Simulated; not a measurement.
# BP (F-43m): phonons and vibrational spectra, part 3 of 3

Task: relax BP (F-43m), then find its harmonic phonons.

DFT LDA, scalar-relativistic, plane waves, PAW; PAW set soft_1.

So far. Step 3 (Tight relaxation): The forces vanish by symmetry and the pressure is 0.000 GPa, within the tolerances set. The cell now holds 11.32 Å³/atom. Step 4 (Modes at Γ): Before it was imposed, the acoustic sum rule was missed by 2.5e-4 eV/Å² and the charge sum rule by 1.0e-4 e. Small misses are needed for a sound result but don't prove that mesh and cutoff are converged. The lowest optical mode is real, 821 cm⁻¹. The relaxed cell has a = 4.491 Å (conventional setting).

**5. Response at finite wavevector**

Stability and thermal properties need the whole zone. Linear response on a 4×4×4 q mesh gives force constants as far as a supercell of that size would, and the tensors from the zone-centre run are typed in so that the long-range dipole term is interpolated apart.

input.yaml reads:

```yaml
crystal:
  lattice:
    - [0.0, 2.2452912154, 2.2452912154]
    - [2.2452912154, 0.0, 2.2452912154]
    - [2.2452912154, 2.2452912154, 0.0]
  atoms:
    - { symbol: B, position: [0.0, 0.0, 0.0] }
    - { symbol: P, position: [0.25, 0.25, 0.25] }
kpoints:
  mp_grid: { grid: [12, 12, 12] }
hamiltonian:
  xc: lda
  pseudopotentials: { kind: paw, paw: { folder: soft_1 }, xc_functional: pbe }
scf:
  occupations: { method: fixed }
output:
  eigenvalues: true
phonons:
  method: dfpt
  qmesh: [4, 4, 4]
  temperatures: { t_max: 1000, t_step: 50 }
  qpath:
    path:
      - [[0.0, 0.0, 0.0], [-0.5, -0.5, 0.0], [-0.375, -0.375, 0.25]]
      - [[-0.375, 0.0, 0.375], [0.0, 0.0, 0.0], [0.0, 0.0, 0.5], [-0.5, -0.25, 0.25], [-0.5, -0.5, 0.0]]
    npoints: 10
  non_analytic_term:
    high_frequency_dielectric_tensor: [[9.1841, 0.0, 0.0], [0.0, 9.1841, 0.0], [0.0, 0.0, 9.1841]]
    born_effective_charges:
      - { species: B, tensor: [[-0.6403, 0.0, 0.0], [0.0, -0.6403, 0.0], [0.0, 0.0, -0.6403]] }
      - { species: P, tensor: [[0.6403, 0.0, 0.0], [0.0, 0.6403, 0.0], [0.0, 0.0, 0.6403]] }
    source: "zone-centre run at this cell"
```

Launch:

```console
$ dft run input.yaml --threads 4 --pin off --max-ram 10240MiB --backend cpu --events-out ev --progress --plain --runs-dir out
```

Numbers of over 12 decimals in the logs are rounded to 6 here.

Log:

```text
Warning: phonons: the dynamical matrix that this run interpolates holds no multipole term above the dipole-dipole one, and a site of this crystal is no centre of inversion, so its interpolated transverse optical and acoustic branches and sound speeds can stay off near Gamma, and the density of states and the thermodynamics with them. What a run solves at a wave vector of phonons.qpoints, Gamma apart, where the deck admits one, is free of this, and under fd what a larger phonons.supercell samples
[...]
Crystal: 2 atoms, lattice volume = 22.639 Å³
Basis set: ecut = 420 eV, 459 PW (Γ), exchange–correlation on 48×48×48 points (8 copies of the dense FFT grid, shifted against one another)
Bands: 8, of which v1, the nominal top of the filled ones, is band 4 counted from 1 (3 counted from 0)
Symmetry: 24 space group operations
k-points: 72 of 1728 (time reversal used)
[...]
SCF iter   1: F=—  HF=-877.483912 eV  |F-HF|=—  |Δ(HF+E_count)|=         —  Δρ=9.63e-2  dr2=2.35e0  ethr=3.10e-3  ⟨swp⟩=5.1  Hψ=4210  notcnv=0  defer=132
[...]
SCF iter   8: F=-876.637424 eV  HF=-876.637424 eV  |F-HF|=4.55e-13  |Δ(HF+E_count)|=  3.54e-11  Δρ=1.59e-8  dr2=6.43e-14  ethr=1.00e-12  ⟨swp⟩=9.3  Hψ=4115  notcnv=0
SCF 1 converged in 8 iterations: F = -876.637424 eV  dr2 = 6.43e-14
[...]
DFPT response loops at q = (0, 0, 0) (fractional): preconditioner auto → none (the input reference at scf.mixing.eps_inf says where Resta's filter doesn't serve); β = 0.50; Broyden in place of MSR1
[...]
SCF converged after 8 iterations
Free energy (F): -876.637424 eV
[...]
Internal energy: -876.637424 eV  (E = F + TS)
E sigma→0 (E₀):  -876.637424 eV
Fermi energy:    9.465796 eV
[...]
--- Band table (eV; the first three rows and the last of 72) ---
[...]
--- Phonons (Γ-DFPT): 2 representative perturbations + reference (Σ response iterations 5) ---
  ASR residual: 9.458e-6 → 0.000e0 eV/Å²; symmetrization residual: 1.098e-7 eV/Å²
  ASR residual per site (eV/Å²): 9.46e-6 5.36e-6
  Γ frequencies (cm⁻¹): 0.00 0.00 0.00 820.90 820.90 820.90
--- Phonons (arbitrary-q DFPT): 8 irreducible q on the 4×4×4 mesh ---
  q = [0.0000, 0.0000, 0.0000] (star 1, of the zone-centre solve; hermiticity 1.11e-8, symmetrization 2.50e-15): -0.00 0.00 0.00 820.90 820.90 820.90
  q = [0.0000, 0.0000, 0.2500] (star 8, 2 solved perturbations on 936 of 1728 k-point pairs; hermiticity 7.96e-9, symmetrization 3.09e-15): 178.43 178.43 352.02 794.68 794.68 810.00
[...]
q = [0.0000, 0.2500, 0.2500] (star 6, 4 solved perturbations in 1608 linear systems a pass and spin channel, the states on 510 of 1728 k-point pairs; hermiticity 1.18e-8, symmetrization 8.84e-15): 240.36 240.36 368.08 765.47 765.47 823.25
[...]
sum rule: each row above includes the acoustic sum rule's correction from the zone centre's row sums; it moved no ω² by more than (0.49 cm⁻¹)²
  mesh force constants: q→R imaginary residual 1.36e-18; ASR residual 9.458e-6 → 0.000e0 eV/Å²; symmetrization residual 1.066e-14 eV/Å²
  interpolated dispersion: 63 rows × 6 modes
  density of states and harmonic sums: on the 24×24×24 q-mesh, interpolated from the force constants of a 4×4×4 supercell (with the dipole–dipole term of supplied tensors)
  largest difference from the sums on the solved wave vectors: F 7.50e-3 eV, S 1.15e-5 and C_V 4.02e-6 eV/K
  zero-point energy: 0.205590 eV/cell   skipped modes (ω ≤ 0): 3   left out of the sums: 3.62e-5 of the cell's modes: C_V's classical limit lies that fraction below 3 k_B per atom; for a crystal, a wire or a layer, F and S can be off by more, and a phonons.interpolated_qmesh denser along its periods is the remedy for the sampling
```

Wall time 34 s (4 threads of Intel Xeon Platinum 8488C (Sapphire Rapids), shared host); peak memory 1.1 GiB; 2.1 min of CPU time.

Numbers from this step:

- sum-rule residual before enforcement: 9.46e-6 eV/Å²
- lowest frequency on the path: 0 cm⁻¹
- highest frequency on the path or at a solved wavevector: 828.8 cm⁻¹
- mean frequency: 552.7 cm⁻¹
- Debye temperature (second moment): 1109 K
- logarithmic mean frequency: 497.6 cm⁻¹
- lowest mode on the q mesh (acoustic modes at Γ apart): 178.4 cm⁻¹
- zero-point energy per atom: 102.8 meV
- heat capacity at 300 K: 14.47 J/(mol atoms K)
- vibrational entropy at 300 K: 9.887 J/(mol atoms K)
- edges of the widest gap between branches, on path and mesh: 536.6, 684.2 cm⁻¹

Frequencies (cm⁻¹) solved at each irreducible wavevector; negative means imaginary. Frequencies by wavevector, by row:

```csv
q in reciprocal lattice units,star,mode 1,mode 2,mode 3,mode 4,mode 5,mode 6
0 0 0,1,0,0,0,820.9,820.9,820.9
0 0 0.25,8,178.4,178.4,352,794.7,794.7,810
0 0 -0.5,4,223,223,517.8,775,782.5,782.5
0 0.25 0.25,6,240.4,240.4,368.1,765.5,765.5,823.2
0 0.25 -0.5,24,283.8,366.9,465.1,718.3,746.6,804.9
0 0.25 -0.25,12,262.2,357.2,418.7,730.1,758.2,806.8
0 -0.5 -0.5,3,311.8,311.8,536.6,729.3,729.3,804
0.25 -0.5 -0.25,6,369.6,416.2,444.5,684.2,729.3,801.1
```

Interpolated from a 4×4×4 q mesh, with the LO-TO term (at Γ the limit along the path; where Γ stands inside the path, tables give the limit on arrival). Phonon branches along the path, in cm⁻¹:

```csv
point,branch 1,branch 2,branch 3,branch 4,branch 5,branch 6
Γ,0,0,0,821,821,828
halfway,240,240,368,766,766,823
X,312,312,537,729,729,804
halfway,312,344,521,717,730,804
U,309,404,480,692,733,808
jump to K,309,404,480,692,733,808
halfway,215,284,364,772,779,806
Γ,0,0,0,821,821,828
halfway,178,178,352,795,795,810
L,223,223,518,775,782,782
halfway,288,347,480,711,754,804
W,370,416,444,684,729,801
halfway,340,349,506,708,729,803
X,312,312,537,729,729,804
```

The phonon branches as a text plot (rows in cm⁻¹):

```
    812 |*************************************     **************
    777 |    ***               ***           *********
    742 |       ****************                   ** ***********
    708 |              **** ***                      ****   ***
    673 |                  *                             ***
    639 |
    604 |
    570 |
    535 |           ****                                       **
    501 |         **    **                     *******       **
    466 |        *        **                  *       ***  **
    432 |       *          ****                          **
    397 |                ** *  *             *          *  *
    363 |      *        *    ** *           *         ** *****
    328 |            ****      * *                   *  *     ***
    294 |    **  ****    ****   *          *        * **
    259 |       *            ***  **               ***
    224 |   *  *                **        *   ******
    190 |    **                  ****       **
    155 |  **                     **     * *
    121 |  *                        *     *
     86 | *                         **  **
     52 | *                          *  *
     17 |*                            **
         Γ           X  U|K            Γ         L        W     X
```

Tetrahedra on a 24×24×24 mesh, mean over bins of 10 cm-1. Interpolated from a 4×4×4 q mesh. Table of phonon density of states by wavenumber; read off at these points:

```csv
wavenumber (cm⁻¹),phonon density of states (1/cm⁻¹/cell)
5,0
25,2.0e-5
45,1.0e-4
75,3.1e-4
95,5.1e-4
115,7.8e-4
135,0.00114
165,0.00196
185,0.0028
205,0.0042
225,0.00835
255,0.00998
275,0.011
295,0.0127
315,0.0155
345,0.00945
365,0.00777
385,0.00728
405,0.00721
435,0.00495
455,0.0122
465,0.0136
475,0.0101
495,0.00567
525,0.00108
545,0
565,0
585,0
615,0
635,0
655,0
675,0
705,0.0108
725,0.0138
735,0.0325
745,0.0252
765,0.0208
795,0.0158
805,0.0795
815,0.0133
835,0
```

The partial phonon density of states has structure finer than the step of the table below, so its rows give means over 50 cm⁻¹, whole bins alone (the curve runs from -10 to 864 cm⁻¹). Peaks (cm⁻¹: height): B 737.3: 0.0231, 803.2: 0.0471; P 308.7: 0.0127, 462.5: 0.0119, 737.3: 0.00492, 803.2: 0.00718.

Phonopy on the run's constants, 21x21x21 mesh, Gaussian sigma 6.2 cm-1. Interpolated from a 4×4×4 q mesh. Table of partial phonon density of states by wavenumber; means over each step; values in 1/cm⁻¹/cell:

```csv
wavenumber (cm⁻¹),B,P
50,3.7e-5,1.1e-4
100,1.6e-4,4.6e-4
150,3.8e-4,0.00116
200,0.00101,0.00333
250,0.00210,0.00758
300,0.00250,0.0106
350,0.00148,0.00773
400,9.2e-4,0.00582
450,6.4e-4,0.00862
500,1.9e-4,0.00495
550,1.6e-6,2.1e-4
600,0,0
650,4.3e-5,3.7e-7
700,0.00847,6.9e-4
750,0.0187,0.00428
800,0.0228,0.00429
```

Second derivatives of the energy by pair, one row for each kind of neighbour of each atom listed. Each entry sums the pair over the periodic images of the supercell that the q mesh stands for, and in a polar crystal it holds the long-range dipole part too. Force constants by pair, by row:

```csv
atom,neighbour,distance (Å),third of the trace (eV/Å²),along the pair's line (eV/Å²)
B1,itself,0,20.31,–
B1,P,1.944,-4.899,-9.818
B1,B,3.175,-0.0193,-0.6877
B1,P,3.723,0.0573,0.1262
B1,B,4.491,-0.0299,-0.0281
B1,P,4.893,-0.1176,-0.0265
B1,B,5.5,-0.0048,-0.0049
B1,P,5.833,0.0138,0.0096
B1,P,5.833,0.0148,0.0146
P2,itself,0,23.04,–
P2,B,1.944,-4.899,-9.818
P2,P,3.175,-0.2124,-1.452
P2,B,3.723,0.0573,0.1262
P2,P,4.491,-0.029,-0.0584
P2,B,4.893,-0.1176,-0.0265
P2,P,5.5,-0.0303,-0.0337
P2,B,5.833,0.0138,0.0096
P2,B,5.833,0.0148,0.0146
```

Harmonic thermodynamic functions per atom, from the density of states. Interpolated from a 4×4×4 q mesh. Thermodynamic functions, by row:

```csv
T (K),F_vib (meV/atom),S (J/mol-atom/K),C_V (J/mol-atom/K)
0,102.8,0,0
50,102.8,0.106,0.383
100,102.5,1.045,2.925
200,99.51,5.068,9.341
300,91.77,9.887,14.47
400,79.08,14.55,17.82
500,61.77,18.77,19.91
600,40.34,22.52,21.24
700,15.23,25.87,22.12
800,-13.16,28.86,22.73
900,-44.5,31.57,23.17
1000,-78.51,34.02,23.49
```

Harmonic mean-square displacement, third of the trace. Interpolated from a 4×4×4 q mesh. Mean square displacements, by row:

```csv
T (K),B1 U_eq (Å²),P2 U_eq (Å²)
0,0.00262,0.00158
100,0.00273,0.0017
300,0.00365,0.00279
600,0.00578,0.00498
```

Symmetry leaves 8 wavevectors to solve. The lowest mode among them, the acoustic zeros apart, lies at q = (0, 0, 0.25) and is real, 178 cm⁻¹.

**6. Finite displacements in a supercell**

Finite displacements in a 2×2×2 supercell give force constants from forces alone. They are exact at the wavevectors that the supercell holds, where they check the linear-response result.

input.yaml: that of step 5 with these lines changed.

```diff
@@ -18,4 +18,4 @@
 phonons:
-  method: dfpt
-  qmesh: [4, 4, 4]
+  method: fd
+  supercell: [2, 2, 2]
   temperatures: { t_max: 1000, t_step: 50 }
```

Log:

```text
[...]
Crystal: 16 atoms, lattice volume = 181.108 Å³
Basis set: ecut = 420 eV, 3527 PW (Γ)
Bands: 48, of which v1, the nominal top of the filled ones, is band 32 counted from 1 (31 counted from 0)
Symmetry: 192 space group operations
k-points: 16 of 216 (time reversal used)
[...]
SCF iter   1: F=—  HF=-7013.099391 eV  |F-HF|=—  |Δ(HF+E_count)|=         —  Δρ=2.14e-7  dr2=3.69e-11  ethr=1.00e-12  ⟨swp⟩=3.0  Hψ=1919  notcnv=0
[...]
SCF iter   2: F=-7013.099391 eV  HF=-7013.099391 eV  |F-HF|=0.00e0  |Δ(HF+E_count)|=  4.55e-12  Δρ=1.19e-7  dr2=1.18e-11  ethr=1.00e-12  ⟨swp⟩=3.1  Hψ=1832  notcnv=0
SCF 1 converged in 2 iterations: F = -7013.099391 eV  dr2 = 1.18e-11
[...]
Symmetry: 6 space group operations
k-points: 32 of 216 (time reversal used)
[...]
SCF iter   6: F=-7013.099326 eV  HF=-7013.099326 eV  |F-HF|=0.00e0  |Δ(HF+E_count)|=  7.28e-12  Δρ=5.17e-8  dr2=4.82e-12  ethr=1.00e-12  ⟨swp⟩=6.2  Hψ=7112  notcnv=0
SCF 2 converged in 6 iterations: F = -7013.099326 eV  dr2 = 4.82e-12
[...]
SCF iter   3: F=-7013.099326 eV  HF=-7013.099326 eV  |F-HF|=1.82e-12  |Δ(HF+E_count)|=  5.82e-11  Δρ=7.51e-8  dr2=5.93e-12  ethr=1.00e-12  ⟨swp⟩=5.5  Hψ=7370  notcnv=0
SCF 3 converged in 3 iterations: F = -7013.099326 eV  dr2 = 5.93e-12
[...]
SCF iter   7: F=-7013.099317 eV  HF=-7013.099317 eV  |F-HF|=9.09e-13  |Δ(HF+E_count)|=  4.55e-12  Δρ=1.15e-8  dr2=1.88e-13  ethr=1.00e-12  ⟨swp⟩=6.4  Hψ=5995  notcnv=0
SCF 4 converged in 7 iterations: F = -7013.099317 eV  dr2 = 1.88e-13
[...]
SCF iter   3: F=-7013.099317 eV  HF=-7013.099317 eV  |F-HF|=1.82e-12  |Δ(HF+E_count)|=  2.18e-11  Δρ=6.68e-8  dr2=3.98e-12  ethr=1.00e-12  ⟨swp⟩=6.0  Hψ=7053  notcnv=0
SCF 5 converged in 3 iterations: F = -7013.099317 eV  dr2 = 3.98e-12
[...]
SCF converged after 2 iterations
Free energy (F): -7013.099391 eV
[...]
Internal energy: -7013.099391 eV  (E = F + TS)
E sigma→0 (E₀):  -7013.099391 eV
Fermi energy:    9.465796 eV
[...]
--- Band table (eV; the first three rows and the last of 16) ---
  k-point 0: bands = [... 28 lower, 7.6806, 9.4658, 9.4658, 9.4658, 10.7104, 10.7104, 10.7104, 10.9886, ... 12 higher]
  k-point 1: bands = [... 28 lower, 7.7541, 8.4976, 9.2475, 9.2475, 10.8935, 10.8935, 10.8935, 11.7272, ... 12 higher]
  k-point 2: bands = [... 28 lower, 7.9731, 7.9731, 8.7877, 8.7877, 11.2925, 11.2925, 11.2925, 12.7071, ... 12 higher]
  k-point 15: bands = [... 28 lower, 7.1783, 7.1783, 7.6367, 7.6367, 12.0660, 12.0660, 13.2496, 13.2496, ... 12 higher]
--- Phonons: 4 displaced members + reference (amplitude 0.0025 Å, Σ member SCF iterations 19) ---
  symmetry images taken by strict's conditions (phonons.symmetry_images: auto; settled by the asymmetry read); asymmetry of the core-correction force 3.0e-7 eV/Å at the most on a site, 2.4e-6 eV/Å summed over every site of the supercell
  ASR residual: 3.497e-4 → 0.000e0 eV/Å²; symmetrization residual: 7.146e-5 eV/Å²
  largest component of a force at the reference: 3.0e-16 eV/Å
  ASR residual per site (eV/Å²): 3.50e-4 8.26e-5
  Γ frequencies (cm⁻¹): 0.00 0.00 0.00 820.90 820.90 820.90
[...]
```

Run time: 10 s. Hardware: 4 threads; peak memory 0.77 GiB.

This step gave:

```
atoms in the supercell                                  : 16
sum-rule residual before enforcement                    : 3.50e-4 eV/Å²
highest frequency on the path or at a solved wavevector : 830.3 cm⁻¹
```

Interpolated from a 2×2×2 supercell, rough between the solved points, with the LO-TO term (at Γ the limit along the path; where Γ stands inside the path, tables give the limit on arrival). Phonon branches along the path, in cm⁻¹:

```csv
point,branch 1,branch 2,branch 3,branch 4,branch 5,branch 6
Γ,0,0,0,821,821,828
halfway,203,203,358,784,784,828
X,312,312,537,729,729,804
halfway,306,342,525,730,734,799
U,289,397,496,730,745,792
jump to K,289,397,496,730,745,792
halfway,175,250,369,791,797,806
Γ,0,0,0,821,821,828
halfway,152,152,337,803,803,815
L,223,223,518,775,782,782
halfway,263,340,498,748,768,786
W,344,385,484,735,743,783
halfway,328,344,515,732,735,795
X,312,312,537,729,729,804
```

The phonon branches as a text plot (rows in cm⁻¹):

```
    813 |****************       ***************               ***
    778 |      **        ********             ****************
    744 |        ************                        ************
    709 |
    675 |
    640 |
    605 |
    571 |
    536 |           ****                                      ***
    502 |         **    ***                     *********  ***
    467 |        *         **                  *         **
    432 |       *            **               *
    398 |                ****  *             *          ****
    363 |      *        *    ** *                      *    **
    329 |            ***         *          *         *  ********
    294 |    **   *** *****    *                    ** **
    259 |        *         **   * **       *       * **
    225 |   *   *            **           *    ******
    190 |      *               ***           **
    156 |  * **                  ****    *  *
    121 |   *                     **       *
     86 | **                        **  * *
     52 | *                          *   *
     17 |*                            ***
         Γ           X  U|K            Γ         L        W     X
```

Tetrahedra on a 24×24×24 mesh, mean over bins of 10 cm-1. Interpolated from a 2×2×2 supercell, rough between the solved points. Phonon density of states against wavenumber; read off at these points:

```csv
wavenumber (cm⁻¹),phonon density of states (1/cm⁻¹/cell)
5,0
25,5.0e-5
45,2.1e-4
75,6.2e-4
95,0.00101
115,0.00152
135,0.00216
165,0.00348
185,0.00474
205,0.00661
225,0.0109
255,0.0115
275,0.0115
295,0.0116
305,0.0116
315,0.0102
345,0.00657
365,0.00679
385,0.0078
405,0.00339
435,0.00322
455,0.00467
475,0.00936
485,0.0176
495,0.0145
525,0.00158
545,0
565,0
585,0
615,0
635,0
655,0
675,0
705,0
725,3.6e-4
745,0.0264
765,0.0297
785,0.0563
795,0.0436
815,0.0177
835,1.2e-4
```

At Γ the two methods differ by at most 0.0 cm⁻¹.

**7. Summary of results**

```json
{"space group after relaxation (within 0.01 Å)": "F-43m", "volume per atom": "11.3 Å³", "gap on the k-mesh": "1.14 eV", "highest optical mode at the zone centre (no LO-TO term)": "821 cm⁻¹", "top of the zone-centre spectrum with the field": "828 cm⁻¹", "lowest optical zone-centre mode": "821 cm⁻¹", "mean high-frequency dielectric constant": "9.18", "mean static dielectric constant": "9.35", "largest Born charge (third of the trace)": "-0.640 e", "lowest mode on the q mesh (acoustic modes at Γ apart)": "178 cm⁻¹", "highest frequency on the path or at a solved wavevector": "829 cm⁻¹", "zero-point energy per atom": "103 meV", "heat capacity at 300 K": "14.5 J/(mol atoms K)", "vibrational entropy at 300 K": "9.89 J/(mol atoms K)", "Debye temperature (second moment)": "1109 K", "imaginary modes on the 4×4×4 q mesh": "none"}
```

The structure is a minimum as far as tested: no mode is imaginary at the 8 irreducible wavevectors of the 4×4×4 mesh, and the softest away from the acoustic zeros lies at 178 cm⁻¹. Without the field, the optical modes at Γ form one degenerate level at 821 cm⁻¹. The highest mode in this list at Γ, 820.9 cm⁻¹, is mostly motion of B (74 % of the kinetic energy). With the macroscopic field of the longitudinal modes the top of the zone-centre spectrum lies at 828 cm⁻¹, against 821 cm⁻¹ without it. Lattice motion raises the mean dielectric constant from 9.184 to 9.349. The strongest infrared line is at 821 cm⁻¹. On the path and the mesh, the widest gap between branches runs from 537 to 684 cm⁻¹. Finite displacements and linear response differ by 0.0 cm⁻¹ in the highest zone-centre mode. The program warns that the interpolation holds no quadrupole term, so branches close to Γ can be off in this crystal. The PAW files were made for PBE and serve the other functionals too. These are harmonic frequencies at zero temperature: anharmonic shifts, linewidths and thermal expansion are left out.

Calculation against experiment:

| quantity | measured | LDA, PAW; PAW set soft_1 |
| --- | --- | --- |
| lattice constant a (Å) | 4.5383 | 4.491 (-1.1 %) |
| Raman mode, TO at Gamma (T2), ambient … (cm⁻¹) | 794 | 821 (+3.4 %) |

Measured values from arxiv:1906.04101 (2019) and arxiv:1505.05714 (2015).

**Verdict.** The lattice constant a is off by -1.1 %: fair agreement. The Raman mode is off by +3.4 %: fair agreement. The grades are ours: good and fair within 0.7 and 1.5 % for the lattice constant a and 3 and 7 % for the Raman mode. For lattice constants and Raman mode the calculation has a static lattice, without zero-point motion or thermal expansion (measured at up to 300 K).

[Logs are printed without paths, hosts, clocks, repeated set-up lines and the standing remarks that a program may print on its own settings, such as how far it seeks lower states.]

[Hosts, paths, dates, database ids (printed as entryN), source tags and the programs' standing remarks are cut or masked in the printed files.]
